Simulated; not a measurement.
**MgF2 (P4_2/mnm):Sn_Mg, thermodynamic levels from a 72-atom cell**

Charge states of Sn_Mg in MgF2 (P4_2/mnm), set against the band edges. Model: a cell of 72 host atoms with 1 Mg taken out and 1 Sn put in.

Program: an electronic-structure code. Level of theory: place-levels on PBEsol runs: charge-transition levels and formation energies with image-charge correction and potential alignment at the atomic sites; PAW set soft_1. Results are calculated unless marked as measured.

## 1. Set-up

The cell holds 72 atoms: 23 Mg, 48 F and 1 Sn. Its edges and angles: a = 9.279 Å, b = 9.279 Å, c = 9.191 Å, α = 90.0°, β = 90.0°, γ = 90.0°. It derives from MgF2 (space group P4_2/mnm). Nearest the centre at fractional (0.500, 0.500, 0.667): Sn68 at 0.00 Å, F15 at 1.99 Å, F71 at 1.99 Å, F28 at 2.00 Å, F54 at 2.00 Å, F34 at 2.00 Å, F48 at 2.00 Å, Mg62 at 3.06 Å.

Coordinates:

```xyz
72
Lattice="9.2787 0.0000 0.0000 0.0000 9.2787 0.0000 0.0000 0.0000 9.1909" Properties=species:S:1:pos:R:3 pbc="T T T"
Mg    2.3197    2.3197    1.5318
Mg    0.0000    0.0000    0.0000
F     3.2315    3.2315    0.0000
F     3.7276    0.9118    1.5318
F     1.4079    1.4079    0.0000
F     0.9118    3.7276    1.5318
Mg    2.3197    2.3197    4.5955
Mg    0.0000    0.0000    3.0636
F     3.2315    3.2315    3.0636
F     3.7276    0.9118    4.5955
F     1.4079    1.4079    3.0636
F     0.9118    3.7276    4.5955
Mg    2.3197    2.3197    7.6591
Mg    0.0000    0.0000    6.1273
F     3.2315    3.2315    6.1273
F     3.7276    0.9118    7.6591
F     1.4079    1.4079    6.1273
F     0.9118    3.7276    7.6591
Mg    2.3197    6.9591    1.5318
Mg    0.0000    4.6394    0.0000
F     3.2315    7.8709    0.0000
F     3.7276    5.5512    1.5318
F     1.4079    6.0472    0.0000
F     0.9118    8.3669    1.5318
Mg    2.3197    6.9591    4.5955
Mg    0.0000    4.6394    3.0636
F     3.2315    7.8709    3.0636
F     3.7276    5.5512    4.5955
F     1.4079    6.0472    3.0636
F     0.9118    8.3669    4.5955
Mg    2.3197    6.9591    7.6591
Mg    0.0000    4.6394    6.1273
F     3.2315    7.8709    6.1273
F     3.7276    5.5512    7.6591
F     1.4079    6.0472    6.1273
F     0.9118    8.3669    7.6591
Mg    6.9591    2.3197    1.5318
Mg    4.6394    0.0000    0.0000
F     7.8709    3.2315    0.0000
F     8.3669    0.9118    1.5318
F     6.0472    1.4079    0.0000
F     5.5512    3.7276    1.5318
Mg    6.9591    2.3197    4.5955
Mg    4.6394    0.0000    3.0636
F     7.8709    3.2315    3.0636
F     8.3669    0.9118    4.5955
F     6.0472    1.4079    3.0636
F     5.5512    3.7276    4.5955
Mg    6.9591    2.3197    7.6591
Mg    4.6394    0.0000    6.1273
F     7.8709    3.2315    6.1273
F     8.3669    0.9118    7.6591
F     6.0472    1.4079    6.1273
F     5.5512    3.7276    7.6591
Mg    6.9591    6.9591    1.5318
Mg    4.6394    4.6394    0.0000
F     7.8709    7.8709    0.0000
F     8.3669    5.5512    1.5318
F     6.0472    6.0472    0.0000
F     5.5512    8.3669    1.5318
Mg    6.9591    6.9591    4.5955
Mg    4.6394    4.6394    3.0636
F     7.8709    7.8709    3.0636
F     8.3669    5.5512    4.5955
F     6.0472    6.0472    3.0636
F     5.5512    8.3669    4.5955
Mg    6.9591    6.9591    7.6591
Sn    4.6394    4.6394    6.1273
F     7.8709    7.8709    6.1273
F     8.3669    5.5512    7.6591
F     6.0472    6.0472    6.1273
F     5.5512    8.3669    7.6591
```

The host's dielectric constants go in as inputs: (2.03, 2.03, 2.06) for the electrons alone, (5.73, 5.73, 4.84) with the ions, from a response run on this crystal (DFPT, PBEsol) at that run's own cell.

The cell's shortest repeat is 9.2 Å.

## 2. What was run first

A transition level is the Fermi level at which two charge states cost the same, so each charge needs its own total energy, at its own relaxed structure.

Each atom starts 0.05 Å or so off its site in a random direction: a symmetric start keeps its symmetry, and would miss off-centre moves and Jahn–Teller distortions. Forces are taken at one point at (¼, ¼, ¼). The cell holds 1 electron more than the neutral one, with a uniform background that keeps it neutral on the whole. The electron count is odd, so at least one spin is unpaired; this run locks the moment at 1 μB.

The sampling was tested on the host first: at the k-points planned (1x1x1 shifted 0.25 0.25 0.25) its energy lies 0.000 eV an atom from the dense-mesh value, under the bound of 0.02 eV set for this test; that bounds the host's error, not the defect's.

One of the inputs; charge, spin and start change from state to state.

The input, qm1_M1.relax/input.yaml:

```yaml
crystal:
  lattice:
    - [4.63936861, 0.0, 0.0]
    - [0.0, 4.63936861, 0.0]
    - [0.0, 0.0, 3.06364118]
  atoms:
    - { symbol: Mg, position: [0.5, 0.5, 0.5] }
    - { symbol: Mg, position: [0.0, 0.0, 0.0] }
    - { symbol: F, position: [0.69653738, 0.69653738, 0.0] }
    - { symbol: F, position: [0.80346262, 0.19653738, 0.5] }
    - { symbol: F, position: [0.30346262, 0.30346262, 0.0] }
    - { symbol: F, position: [0.19653738, 0.80346262, 0.5] }
  supercell: [2, 2, 3]
  defects: [{ substitution: { at: 67, symbol: Sn } }]
total_charge: -1
basis:
  ecutwfc: 420
  xc_grid: 2
hamiltonian:
  xc: pbesol
  pseudopotentials: { kind: paw, paw: { folder: soft_1 }, xc_functional: pbe }
kpoints:
  mp_grid: { grid: [1, 1, 1], shift: [0.25, 0.25, 0.25] }
magnetization:
  spin_polarized: true
  initial_magnetization: 1
  spin_locking: { lock_magnetization: hard }
scf:
  occupations: { method: fixed }
  max_iter: 80
output:
  forces: true
  charged_corrections: { epsilon: [2.03, 2.03, 2.06], static_epsilon: [5.73, 5.73, 4.84] }
relax:
  f_tol: 0.02
  max_steps: 80
  random_displacement: { amplitude: 0.05, seed: 8217 }
checkpoint:
  write: "../qm1_M1.relax.run"
  compress: false
  write_wavefunctions: true
  write_every: 100000
```

On the command line:

```
$ dft run input.yaml --threads 8 --pin off --max-ram 15073MiB --backend cpu --events-out ev --progress --plain --runs-dir out
```

Defect states can disperse in a cell of this size, so the energy is taken again at a 2×2×2 shifted mesh, on the relaxed structure.

The run of this state that the levels use, under PBEsol:

The input, qm1_M1.point/input.yaml:

```yaml
crystal:
  checkpoint: "../qm1_M1.relax.run"
  host: checkpoint
total_charge: -1
basis:
  ecutwfc: 420
  xc_grid: 2
hamiltonian:
  xc: pbesol
  pseudopotentials: { kind: paw, paw: { folder: soft_1 }, xc_functional: pbe }
kpoints:
  mp_grid: { grid: [2, 2, 2], shift: [0.5, 0.5, 0.5] }
magnetization:
  spin_polarized: true
  initial_magnetization: 1
  spin_locking: { lock_magnetization: hard }
scf:
  occupations: { method: fermi_dirac, width: 0.01 }
  max_iter: 80
output:
  forces: true
  eigenvalues: true
  charged_corrections:
    epsilon: [2.03, 2.03, 2.06]
    static_epsilon: [5.73, 5.73, 4.84]
    defect_position: [0.5, 0.5, 0.666667]
  eigenstates: { localisation: true }
  populations: true
  efg: {}
checkpoint:
  read: "../qm1_M1.relax.run"
  write: "../qm1_M1.point.run"
  compress: false
  write_wavefunctions: false
  write_every: 100000
```

On the command line:

```
$ dft run input.yaml --threads 8 --pin off --max-ram 15073MiB --backend cpu --events-out ev --progress --plain --runs-dir out
```

Relaxations under PBEsol at one point at (¼, ¼, ¼); times on 8 threads of Intel Xeon at 2.60GHz (Ice Lake), shared host:

```tsv
charge	moment (μB)	occupations	outcome	steps	largest displacement against the far atoms (Å)	time
−1	1	fixed	converged	11	0.61	90 s
0	0	fixed	converged	19	0.43	70 s
+1	1	fixed	converged	5	0.14	37 s
+2	0	fixed	converged	5	0.13	22 s
```

Single points under PBEsol at a 2×2×2 shifted mesh; times on 8 threads of Intel Xeon at 2.60GHz (Ice Lake), shared host:

```tsv
charge	moment (μB)	occupations	outcome	time
−1	1	fermi-dirac	converged	70 s
0	0	fermi-dirac	converged	22 s
+1	1	fermi-dirac	converged	67 s
+2	0	fermi-dirac	converged	23 s
```

Distances (Å) from Sn68 to the nearest atoms after relaxation with PBEsol:

```tsv
charge	moment (μB)	1.	2.	3.	4.	5.	6.
−1	1	F 2.28	F 2.28	F 2.37	F 2.38	F 2.51	F 2.51
0	0	F 2.24	F 2.24	F 2.30	F 2.30	F 2.32	F 2.32
+1	1	F 2.11	F 2.11	F 2.14	F 2.14	F 2.14	F 2.14
+2	0	F 1.97	F 1.97	F 1.98	F 1.98	F 1.98	F 1.98
```

## 3. Placing the levels, PBEsol

A charged cell interacts with its images and the background, and its potential has another zero than the host's. place-levels removes the first by a point-charge model, screened by the static dielectric constant since the ions have relaxed around the charge, and the second by comparing potentials at atoms far from the defect.

The host is a run of the defect-free crystal in the same cutoffs, grids and k-points, so that basis and sampling errors cancel in part in the differences. Its band edges come from a run of the primitive cell that searches the zone for them. The host is run in a cell of 18 atoms on a matching mesh. Chemical potentials are energies per atom of Mg (hcp) and Sn (alpha-Sn (diamond)), run with the same functional and cutoff.

The input, levels.point.yaml:

```yaml
host:
  run: host.point.run
  levels_from: { run: edges.point.run }
states: [qm1_M1.point.run, q0.point.run, qp1_M1.point.run, qp2.point.run]
geometry_from:
  qm1_M1.point.run: qm1_M1.relax.run
  q0.point.run: q0.relax.run
  qp1_M1.point.run: qp1_M1.relax.run
  qp2.point.run: qp2.relax.run
  host.point.run: host.relax.run
chemical_potentials:
  Mg:
    energy: -1912.054729
    dataset: "<sha256 of the dataset>"
  Sn:
    energy: -5949.821898
    dataset: <sha256 of the dataset>
epsilon: [2.03, 2.03, 2.06]
static_epsilon: [5.73, 5.73, 4.84]
vertical:
  - { from: qm1_M1.point.run, to: qm1_M1.point_neutral.run }
  - { from: qp1_M1.point.run, to: qp1_M1.point_neutral.run }
  - { from: qp2.point.run, to: qp2.point_neutral.run }
```

On the command line:

```
$ dft place-levels levels.point.yaml -- --threads 8 --pin off --max-ram 15073MiB
```

Elapsed: 0.45 s, on 8 threads of Intel Xeon at 2.60GHz (Ice Lake), shared host.

Planned after this: the same at the relaxations' own k-points.

What does the calculation give for the gap of the host, level (plus 2/plus 1) and level (plus 1/0)?

Of the charges placed (−1, 0, +1 and +2), the lowest changes at 2.64 eV (+2/+1) and 2.86 eV (+1/0) above the valence top, in a gap of 6.89 eV. Charges above +2 were not placed, so these runs say nothing of levels that involve them. States placed: +2 at 0 μB; +1 at 1 μB; 0 at 0 μB; −1 at 1 μB. Other spin states or structures, where not listed, weren't placed.

- gap of the host: 6.89 eV (PBEsol)
- level (plus 2/plus 1): 2.64 eV above the valence top
- level (plus 1/0): 2.86 eV above the valence top
- level (0/minus 1): 7.33 eV above the valence top, past the conduction bottom (7.50 eV above the valence top without the band-filling term)
- lowest of the charges placed, just above the valence top (0.02 eV): +2
- lowest of the charges placed, just below the conduction bottom (0.02 eV): 0
- lowest formation energy at mid-gap of the charges run, elemental references: 5.31 eV

The program finds carriers beyond a band edge of the host and adds a band-filling term at charge −1 (-0.17 eV); steps to such a charge show no bound level, and a defect level inside a band would be read the same way. Corrections reach 2.0 eV, so the cell is small for these charges and their levels are rough. Sn is taken at its element; compounds, which aren't counted here, bound the chemical potentials and would shift these formation energies. Going from one point at (¼, ¼, ¼) to a 2×2×2 shifted mesh moves the levels that carry no band-filling term by up to 0.00 eV and formation energies against the elements by up to 0.00 eV; band-filling terms, which differ between samplings, are in these energies. The program doubts the alignment of potentials for at least one state, a sign that the cell is small. What this leaves open: PBEsol makes the gap too small and tends to spread out bound carriers; where a gas molecule sets a chemical potential or the host's formation energy, its binding is uncorrected; spin–orbit coupling, which can matter with heavy atoms, is left out.

[Logs are printed without paths, hosts, clocks, repeated set-up lines and the standing remarks that a program may print on its own settings, such as how far it seeks lower states.]

[Hosts, paths, dates, database ids (printed as entryN), source tags and the programs' standing remarks are cut or masked in the printed files.]

[Where a table of states has a column of steps, it counts the stored structures, which are thinned; the runs took as many ionic steps or more.]

[A defect's name tells the site on which it was built; relaxed atoms can leave that site.]

[For some hosts the program warned that the k-mesh of the response run may be too coarse for force constants and the static dielectric constant; such warnings are not shown here.]
